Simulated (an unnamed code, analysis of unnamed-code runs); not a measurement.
# CaC2 (C2/m), nudged elastic band: Li_i hop between interstitial places (q = +1), part 4 of 4

How high is the barrier when Li changes place in CaC2 (C2/m)? The case: Li_i hop between interstitial places, charge +1, in a cell of 36 host atoms with 1 Li put in.

unnamed code; plane-wave PAW DFT, r2SCAN; nudged elastic band between two relaxed defect structures at fixed charge in a uniform background.

So far: Starting point; Relaxation of the start point, charge +1; Relaxation of the end point, charge +1; Nudged elastic band, charge +1.

## Step 4: Nudged elastic band, charge +1 (continued)

Images along the path:

```csv
image,path (Å),energy (eV),"Li37: x, y, z (Å)"
0,0.000,0.0000,"-1.733, -3.794, -4.227"
1,0.309,0.0887,"-1.899, -3.802, -4.121"
2,0.619,0.3405,"-2.102, -3.807, -3.964"
3,0.929,0.5989,"-2.316, -3.811, -3.787"
4,1.239,0.7063,"-2.535, -3.814, -3.604"
5,1.552,0.5975,"-2.752, -3.818, -3.414"
6,1.866,0.3413,"-2.953, -3.823, -3.219"
7,2.179,0.0939,"-3.116, -3.832, -3.023"
8,2.492,0.0002,"-3.248, -3.844, -2.885"
```

Numbers from this step:

```
free energy      : -28116.7387 eV
barrier forward  : 0.7063 eV
barrier backward : 0.7061 eV
end less start   : 1.62e-4 eV
hop length       : 2.024 Å
```

Track of the atom that was set to move:

```csv
image,x (Å),y (Å),z (Å),nearest neighbour,distance (Å)
0,-1.733,-3.794,-4.227,C,2.146
1,-1.899,-3.802,-4.121,C,2.131
2,-2.102,-3.807,-3.964,C,2.078
3,-2.316,-3.811,-3.787,C,2.04
4,-2.535,-3.814,-3.604,C,2.031
5,-2.752,-3.818,-3.414,C,2.05
6,-2.953,-3.823,-3.219,C,2.088
7,-3.116,-3.832,-3.023,C,2.143
8,-3.248,-3.844,-2.885,C,2.146
```

The band met its tolerance of 0.05 eV/Å after 8 iterations, with image 4 on top (the start counts as 0). Li37, which moves farthest between the ends, has 6 C at 2.15 to 2.22 Å nearest at the start and 4 C at 2.03 to 2.07 Å at the top.

## Step 5: Single point at the start point, PBEsol

Three single points with PBEsol show how much the barrier depends on that choice; lattice and path are kept. The start is shown; top and end are run alike.

This step: plane-wave PAW DFT, PBEsol; single point of a defect supercell on a structure of the r2SCAN path.

qp1.start.pbesol/input.yaml reads:

```yaml
crystal:
  lattice:
    - [0.0, -11.47202954, 0.0]
    - [-7.16182549, 3.82400985, 0.00052577]
    - [2.16598813, 0.0, -7.07814921]
  atoms:
    - { symbol: Ca, position: [0.06764254, 0.20012639, 0.24786703] }
    - { symbol: Ca, position: [0.24494191, 0.28654096, 0.76018291] }
    - { symbol: C, position: [0.31150902, 0.41795429, 0.43625688] }
[... 9 atom lines left out ...]
    - { symbol: Ca, position: [0.39838619, 0.19458795, 0.21448606] }
[... 1 atom line left out ...]
    - { symbol: C, position: [0.63471946, 0.41834604, 0.43793863] }
    - { symbol: C, position: [0.36622365, 0.11016581, 0.54921324] }
[... 1 atom line left out ...]
    - { symbol: C, position: [0.48994299, 0.46990343, 0.05020243] }
    - { symbol: Ca, position: [0.40315721, 0.70344767, 0.25072729] }
    - { symbol: Ca, position: [0.60864095, 0.82262999, 0.76744667] }
    - { symbol: C, position: [0.64115822, 0.9192374, 0.43871392] }
    - { symbol: C, position: [0.36273689, 0.57860544, 0.56251846] }
    - { symbol: C, position: [0.50417326, 0.51685325, 0.90046206] }
[... 10 atom lines left out ...]
    - { symbol: C, position: [0.68445731, 0.57903753, 0.56384237] }
[... 2 atom lines left out ...]
    - { symbol: Li, position: [0.47162591, 0.4225998, 0.59721848] }
total_charge: 1
basis:
  ecutwfc: 420
  xc_grid: 2
hamiltonian:
  xc: pbesol
kpoints:
  mp_grid: { grid: [1, 1, 1] }
scf:
  occupations: { method: fixed }
  max_iter: 60
output:
  forces: true
  eigenvalues: true
checkpoint:
  write: "../qp1.start.pbesol.run"
  compress: false
  write_wavefunctions: false
  write_every: 100000
```

Command:

```
> dft run input.yaml --threads 4 --pin off --max-ram 7536MiB --backend cpu --events-out ev --progress --plain --runs-dir out
```

Numbers of over 12 decimals in the logs are rounded to 6 here.

Log:

```text
[...]
Crystal: 37 atoms, lattice volume = 581.532 Å³
Basis set: ecut = 420 eV, 11381 PW (Γ), exchange–correlation on 160×120×100 points (8 copies of the dense FFT grid, shifted against one another)
Bands: 146, of which v1, the nominal top of the filled ones, is band 109 counted from 1 (108 counted from 0)
Symmetry: 1 space group operations
[...]
k-points: 1
[...]
SCF iter   1: F=—  HF=-27652.837165 eV  |F-HF|=—  |Δ(HF+E_count)|=         —  Δρ=6.62e-3  dr2=2.83e-1  ethr=1.77e-3  ⟨swp⟩=4.0  Hψ=534  notcnv=0  defer=32
[...]
SCF iter   9: F=-27652.754856 eV  HF=-27652.754856 eV  |F-HF|=4.19e-8  |Δ(HF+E_count)|=   9.03e-8  Δρ=2.51e-6  dr2=5.92e-8  ethr=4.59e-11  ⟨swp⟩=13.0  Hψ=591  notcnv=0
SCF 1 converged in 9 iterations: F = -27652.754856 eV  dr2 = 5.92e-8
[...]
SCF converged after 9 iterations
Free energy (F): -27652.754856 eV
[...]
Internal energy: -27652.754856 eV  (E = F + TS)
E sigma→0 (E₀):  -27652.754856 eV
Fermi energy:    4.287607 eV
[...]
--- Forces (eV/Å), atoms counted from 1 ---
  atom   1  Ca    -0.01236252     0.00287977    -0.00780073
  atom   2  Ca     0.01898455     0.01669721    -0.01459569
  atom   3  C      0.52184533    -0.02899462     0.51039959
  [... 9 atoms left out ...]
  atom  13  Ca     0.00308474     0.00213980     0.00791963
  [... 1 atom left out ...]
  atom  15  C      0.52019269    -0.00831495     0.50172718
  atom  16  C     -0.63308587     0.06556069    -0.38121359
  [... 3 atoms left out ...]
  atom  20  Ca    -0.02116713    -0.00362962     0.00164579
  atom  21  C      0.51965208     0.01631702     0.52240107
  atom  22  C     -0.51106076     0.00815760    -0.51268397
  atom  23  C     -0.33769754     0.00179649     0.67293462
  [... 10 atoms left out ...]
  atom  34  C     -0.50849717     0.03845816    -0.51663127
  [... 2 atoms left out ...]
  atom  37  Li    -0.00184045     0.00106271     0.00176861
  max |Σ_I F_I| component: 1.78e-4 eV/Å
--- Band table (eV) ---
[...]
```

Elapsed: 2.4 s, on 4 threads of Arm Neoverse V1, shared host; peak memory 0.62 GiB; 8.5 s of CPU time.

This step gave:

| Item | Value |
| --- | --- |
| free energy | -27652.7549 eV |

## Step 6: Barrier from single points, PBEsol

Analysis of the runs above: barrier from PBEsol single points on the r2SCAN path.

It gives:

```yaml
barrier_forward: 0.6892 eV
barrier_backward: 0.6891 eV
end_less_start: 9.90e-5 eV
```

This gives 0.689 eV against the band's 0.706 eV.

## Step 7: What came out

| Item | Value |
| --- | --- |
| barrier forward | 0.71 eV |
| barrier backward | 0.71 eV |
| end less start | 0.00 eV |
| hop length | 2.02 Å |
| band iterations, as the log counts them | 8 |
| barrier from single points, PBEsol | 0.69 eV |

What this shows: The top of the band lies 0.71 eV above the start and 0.71 eV above the end, which are alike in energy and neighbours. With an assumed prefactor of 1e13 per second it gives one hop a second along this one path at about 270 K; whether such hops link up through the crystal wasn't checked. At the top Li37 stands 2.03 Å from its nearest C, 0.12 Å closer than at the start. Across functionals on this path (r2SCAN 0.706 and PBEsol 0.689 eV) the forward values spread by 0.017 eV. The order of the top as a saddle was not checked for all atoms, so a bent path could be lower. No image-charge correction is applied; it largely cancels along a path if the charge stays localised alike. Keep in mind: sampling at the zone centre alone can move energies of charged and open-shell states by tenths of an eV or more in cells of this size; periodic copies of the defect are only 7.4 Å apart.

[Logs are printed without paths, hosts, clocks, repeated set-up lines and the standing remarks that a program may print on its own settings, such as how far it seeks lower states.]

[Hosts, paths, dates, database ids (printed as entryN), source tags and the programs' standing remarks are cut or masked in the printed files.]
